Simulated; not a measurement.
# Collinear magnetic orders of MnS (Alabandite)

A self-consistent run ends on one state, which hangs on the start. Several orders of MnS (Alabandite) are therefore started and their energies compared.

Method: PBE with U = 4 eV on Mn d; plane-wave spin-polarised DFT, collinear, PAW, self-consistent single point; PAW set soft_1.

Report form: the programs' logs are mostly left out.

## (1) Starting point

The structure is cubic, space group Fm-3m (No. 225). Conventional cell: a = 5.224 Å, b = 5.224 Å, c = 5.224 Å, α = 90.00°, β = 90.00°, γ = 90.00°. Mn has 6 S at 2.61 Å nearest. Nearest to S lie 6 Mn at 2.61 Å. Farther neighbours and most contacts between anions are not listed.

## (2) Run 1 (ferro +)

The first start has every moment pointing the same way.

The input, input.yaml:

```yaml
crystal:
  lattice:
    - [0.0, 2.6118, 2.6118]
    - [2.6118, 0.0, 2.6118]
    - [2.6118, 2.6118, 0.0]
  atoms:
    - { symbol: Mn, position: [0.0, 0.0, 0.0], spin: 4.5 }
    - { symbol: S, position: [0.5, 0.5, 0.5] }
magnetization:
  spin_polarized: true
kpoints:
  mp_grid: { grid: [8, 8, 8] }
hamiltonian:
  xc: pbe
  hubbard:
    sites: [{ species: Mn, l: d, u_eff: 4.0 }]
    projectors: ortho-atomic
  pseudopotentials: { kind: paw, paw: { folder: soft_1 } }
scf:
  occupations: { method: fermi_dirac, width: 0.05 }
checkpoint:
  write: ground.run
  compress: false
  write_wavefunctions: false
  write_every: 100000
```

On the command line:

```bash
$ dft run input.yaml --threads 4 --pin off --max-ram 8192MiB --backend cpu --events-out ev --progress --plain --runs-dir out
```

Run time: 0.38 s. Hardware: 4 threads of AMD EPYC 9R45, shared host; peak memory 0.32 GiB; 1 s of CPU time.

Site moment by atom:

| atom | site moment (μB) |
| --- | --- |
| Mn1 | 4.51 |
| S2 | 0.11 |

The run ends ferromagnetic, with moments up to 4.51 μB.

## (3) Run 2 (antiferro q=(0,1/2,1/2) +−)

Wavevectors q are in fractions of the reciprocal vectors of the first cell as typed.

Opposed moments come next; the k mesh has the same density, so that energies compare.

To compare like with like, the orbital state of the lowest run so far is carried over.

This order needs a doubled cell of 4 atoms.

The input, input.yaml:

```yaml
crystal:
  lattice:
    - [0.0, 2.6118, 2.6118]
    - [5.2236, 0.0, 5.2236]
    - [5.2236, 2.6118, 2.6118]
  atoms:
    - { symbol: Mn, position: [0.0, 0.0, 0.0], spin: 4.5 }
    - { symbol: Mn, position: [0.0, 0.5, 0.0], spin: -4.5 }
    - { symbol: S, position: [0.5, 0.0, 0.5] }
    - { symbol: S, position: [0.5, 0.5, 0.5] }
magnetization:
  spin_polarized: true
kpoints:
  mp_grid: { grid: [8, 4, 8] }
hamiltonian:
  xc: pbe
  hubbard:
    occupation_matrices:
      a0_more:
        matrix:
          - [0.9921, 0.0, 0.0, 0.0, 0.0]
          - [0.0, 0.998, 0.0, 0.0, 0.0]
          - [0.0, 0.0, 0.998, 0.0, 0.0]
          - [0.0, 0.0, 0.0, 0.9921, 0.0]
          - [0.0, 0.0, 0.0, 0.0, 0.998]
      a0_less:
        matrix:
          - [0.104, 0.0, 0.0, 0.0, 0.0]
          - [0.0, 0.0238, 0.0, 0.0, 0.0]
          - [0.0, 0.0, 0.0238, 0.0, 0.0]
          - [0.0, 0.0, 0.0, 0.104, 0.0]
          - [0.0, 0.0, 0.0, 0.0, 0.0238]
    sites:
      - { site: 0, l: d, u_eff: 4.0, starting_ns: [{ spin: up, occupation_matrix: a0_more }, { spin: down, occupation_matrix: a0_less }] }
      - { site: 1, l: d, u_eff: 4.0, starting_ns: [{ spin: up, occupation_matrix: a0_less }, { spin: down, occupation_matrix: a0_more }] }
    projectors: ortho-atomic
  pseudopotentials: { kind: paw, paw: { folder: soft_1 } }
scf:
  occupations: { method: fermi_dirac, width: 0.05 }
  lower_state_search: "off"
checkpoint:
  write: ground.run
  compress: false
  write_wavefunctions: false
  write_every: 100000
```

The job ended after 0.61 s (4 threads; peak memory 0.51 GiB; 2 s of CPU time).

Site moment by atom:

| atom | site moment (μB) |
| --- | --- |
| Mn1 | 4.49 |
| Mn2 | -4.49 |
| S3 | -0.04 |
| S4 | 0.04 |

The run ends antiferromagnetic, with moments up to 4.49 μB, 10.1 meV an atom below the first run in free energy.

## (4) Order 3, typed as antiferro q=(0,0,1/2) +−

A self-consistent run from these starting moments shows which magnetic state they lead to.

To compare like with like, the orbital state of the lowest run so far is carried over.

This order needs a doubled cell of 4 atoms.

This run holds the same structure in another cell (b 7.387 → 3.694 Å, c 6.398 → 7.387 Å, α 30.0 → 60.0°, β 54.7 → 60.0°).

The input, input.yaml:

```yaml
crystal:
  lattice:
    - [0.0, 2.6118, 2.6118]
    - [2.6118, 0.0, 2.6118]
    - [5.2236, 5.2236, 0.0]
  atoms:
    - { symbol: Mn, position: [0.0, 0.0, 0.0], spin: 4.5 }
    - { symbol: Mn, position: [0.0, 0.0, 0.5], spin: -4.5 }
    - { symbol: S, position: [0.5, 0.5, 0.25] }
    - { symbol: S, position: [0.5, 0.5, 0.75] }
magnetization:
  spin_polarized: true
kpoints:
  mp_grid: { grid: [8, 8, 4] }
hamiltonian:
  xc: pbe
  hubbard:
    occupation_matrices:
      a0_more:
        matrix:
          - [0.9916, 0.0, 0.0, 0.0, 0.0]
          - [0.0, 0.997, 0.0, 0.0, 0.0]
          - [0.0, 0.0, 0.9979, 0.0, 0.0]
          - [0.0, 0.0, 0.0, 0.9915, 0.0]
          - [0.0, 0.0, 0.0, 0.0, 0.997]
      a0_less:
        matrix:
          - [0.1066, 0.0, 0.0, 0.0012, 0.0]
          - [0.0, 0.0262, 0.0, 0.0, 0.0]
          - [0.0, 0.0, 0.0244, 0.0, 0.0]
          - [0.0012, 0.0, 0.0, 0.1052, 0.0]
          - [0.0, 0.0, 0.0, 0.0, 0.0262]
    sites:
      - { site: 0, l: d, u_eff: 4.0, starting_ns: [{ spin: up, occupation_matrix: a0_more }, { spin: down, occupation_matrix: a0_less }] }
      - { site: 1, l: d, u_eff: 4.0, starting_ns: [{ spin: up, occupation_matrix: a0_less }, { spin: down, occupation_matrix: a0_more }] }
    projectors: ortho-atomic
  pseudopotentials: { kind: paw, paw: { folder: soft_1 } }
scf:
  occupations: { method: fermi_dirac, width: 0.05 }
  lower_state_search: "off"
checkpoint:
  write: ground.run
  compress: false
  write_wavefunctions: false
  write_every: 100000
```

Run time: 1.5 s. Hardware: 4 threads; peak memory 0.73 GiB.

Site moment by atom:

| atom | site moment (μB) |
| --- | --- |
| Mn1 | 4.43 |
| Mn2 | -4.43 |
| S3 | 0.00 |
| S4 | 0.00 |

The run ends antiferromagnetic, with moments up to 4.43 μB, 28.2 meV an atom below the first run in free energy.

## (5) Start 4: antiferro q=(0,1/2,1/2) +−

The density is converged from the given moments; the state reached depends on that start.

The same order again, its shells started from the orbital state of the lowest run.

The input, input.yaml:

```yaml
crystal:
  lattice:
    - [0.0, 2.6118, 2.6118]
    - [5.2236, 0.0, 5.2236]
    - [5.2236, 2.6118, 2.6118]
  atoms:
    - { symbol: Mn, position: [0.0, 0.0, 0.0], spin: 4.5 }
    - { symbol: Mn, position: [0.0, 0.5, 0.0], spin: -4.5 }
    - { symbol: S, position: [0.5, 0.0, 0.5] }
    - { symbol: S, position: [0.5, 0.5, 0.5] }
magnetization:
  spin_polarized: true
kpoints:
  mp_grid: { grid: [8, 4, 8] }
hamiltonian:
  xc: pbe
  hubbard:
    occupation_matrices:
      a0_more:
        matrix:
          - [0.9906, 0.0002, 0.0002, 0.0, -0.0003]
          - [0.0002, 0.9971, 0.0, 0.0003, 0.0]
          - [0.0002, 0.0, 0.9971, -0.0003, 0.0]
          - [0.0, 0.0003, -0.0003, 0.9906, 0.0]
          - [-0.0003, 0.0, 0.0, 0.0, 0.9971]
      a0_less:
        matrix:
          - [0.1222, -0.0006, -0.0006, 0.0, 0.0011]
          - [-0.0006, 0.0252, 0.0, -0.001, 0.0]
          - [-0.0006, 0.0, 0.0252, 0.001, 0.0]
          - [0.0, -0.001, 0.001, 0.1222, 0.0]
          - [0.0011, 0.0, 0.0, 0.0, 0.0252]
    sites:
      - { site: 0, l: d, u_eff: 4.0, starting_ns: [{ spin: up, occupation_matrix: a0_more }, { spin: down, occupation_matrix: a0_less }] }
      - { site: 1, l: d, u_eff: 4.0, starting_ns: [{ spin: up, occupation_matrix: a0_less }, { spin: down, occupation_matrix: a0_more }] }
    projectors: ortho-atomic
  pseudopotentials: { kind: paw, paw: { folder: soft_1 } }
scf:
  occupations: { method: fermi_dirac, width: 0.05 }
  lower_state_search: "off"
checkpoint:
  write: ground.run
  compress: false
  write_wavefunctions: false
  write_every: 100000
```

It took 1.5 s on 4 threads; peak memory 0.75 GiB; 5.5 s of CPU time.

The run ends antiferromagnetic, with moments up to 4.49 μB, 10.1 meV an atom below the first run in free energy.

It ends on the same state as the earlier run of this order.

## (6) Order 5, typed as ferro +

The same order again, its shells started from the orbital state of the lowest run.

Edit input.yaml of step 5 so:

```diff
@@ -3,8 +3,6 @@
     - [0.0, 2.6118, 2.6118]
-    - [5.2236, 0.0, 5.2236]
-    - [5.2236, 2.6118, 2.6118]
+    - [2.6118, 0.0, 2.6118]
+    - [2.6118, 2.6118, 0.0]
   atoms:
     - { symbol: Mn, position: [0.0, 0.0, 0.0], spin: 4.5 }
-    - { symbol: Mn, position: [0.0, 0.5, 0.0], spin: -4.5 }
-    - { symbol: S, position: [0.5, 0.0, 0.5] }
     - { symbol: S, position: [0.5, 0.5, 0.5] }
@@ -13,3 +11,3 @@
 kpoints:
-  mp_grid: { grid: [8, 4, 8] }
+  mp_grid: { grid: [8, 8, 8] }
 hamiltonian:
@@ -34,3 +32,2 @@
       - { site: 0, l: d, u_eff: 4.0, starting_ns: [{ spin: up, occupation_matrix: a0_more }, { spin: down, occupation_matrix: a0_less }] }
-      - { site: 1, l: d, u_eff: 4.0, starting_ns: [{ spin: up, occupation_matrix: a0_less }, { spin: down, occupation_matrix: a0_more }] }
     projectors: ortho-atomic
```

Wall time 1.1 s (4 threads); peak memory 0.47 GiB; 3.9 s of CPU time.

The run ends ferromagnetic, with moments up to 4.51 μB.

It ends on the same state as the earlier run of this order.

## (7) The states side by side

Lowest of the starts tried; no proof of the ground state. Ranking, by row:

| typed order | final state | order kept | energy over the lowest (meV an atom) | energy (meV a magnetic atom) | largest moment (μB) | net moment (μB a cell) | atoms |
| --- | --- | --- | --- | --- | --- | --- | --- |
| antiferro q=(0,0,1/2) +- | antiferromagnetic | yes | 0 | 0 | 4.426 | 0 | 4 |
| antiferro q=(0,1/2,1/2) +- | antiferromagnetic | yes | 18.02 | 36.04 | 4.486 | 0 | 4 |
| ferro + | ferromagnetic | yes | 28.15 | 56.31 | 4.509 | 5 | 2 |

## (8) Against a Heisenberg model

Couplings from a run on the lowest state (constrained moments), for some of the shells:

| pair | distance (Å) | mean J (meV) | range within the shell (meV) |
| --- | --- | --- | --- |
| Mn–Mn | 3.69 | -0.814 | 0 |
| Mn–Mn | 5.22 | -2.55 | 0 |
| Mn–Mn | 6.40 | -0.0980 | 0.020 |
| Mn–Mn | 7.39 | -0.235 | 0.017 |
| Mn–Mn | 8.26 | -0.0797 | 0 |
| Mn–Mn | 9.05 | -0.0207 | 0 |
| Mn–Mn | 9.77 | 1.5e-4 | 0 |
| Mn–Mn | 10.45 | 0.0207 | 0 |

With E = −Σ J e·e over ordered pairs, summed pair by pair out to 11.08 Å, the orders cost (meV a magnetic atom):

| typed order | self-consistent | from the couplings |
| --- | --- | --- |
| antiferro q=(0,0,1/2) +- | 0.0 | 0.0 |
| antiferro q=(0,1/2,1/2) +- | 36.0 | 26.5 |
| ferro + | 56.3 | 45.4 |

## (9) Summary of results

```yaml
lowest_state_found: antiferromagnetic (typed antiferro q=(0,0,1/2) +−)
largest_site_moment_in_that_state: 4.43 μB
net_moment_a_cell_in_that_state: 0 μB
next_state: antiferromagnetic, 36.0 meV a magnetic atom higher
```

What this shows: Of the runs that finished, the antiferromagnetic state from the start «antiferro q=(0,0,1/2) +−» lies lowest, with moments up to 4.43 μB, 36 meV a magnetic atom below the next, another antiferromagnetic state. The moments on Mn change by no more than 2 % between the orders, so they keep their size. The couplings rank the orders as the self-consistent runs do; the largest miss is 10.9 meV, on an order at 56.3 meV.

Caveats: Only the starts of this study were tried; further patterns, canted and longer-period orders are not in the ranking. The cell is a database entry; whether it is the phase that this substance takes at low temperature was not checked, so the results belong to this structure alone. The program's own search for lower states was off in the run that this rests on. The orders may have ended in unlike orbital states under U, so the ranking may not be one of magnetic orders alone and the state may not be the lowest.

[Logs and program files are shortened in this print: banners, set-up blocks, solver, clock and traceback lines can be left out without a mark of their own.]

[Logs are printed without paths, hosts, clocks, repeated set-up lines and the standing remarks that a program may print on its own settings, such as how far it seeks lower states.]

[Hosts, paths, dates, database ids (printed as entryN), source tags and the programs' standing remarks are cut or masked in the printed files.]

[Where a cell is said to come from a database of computed structures, the database is the Materials Project.]
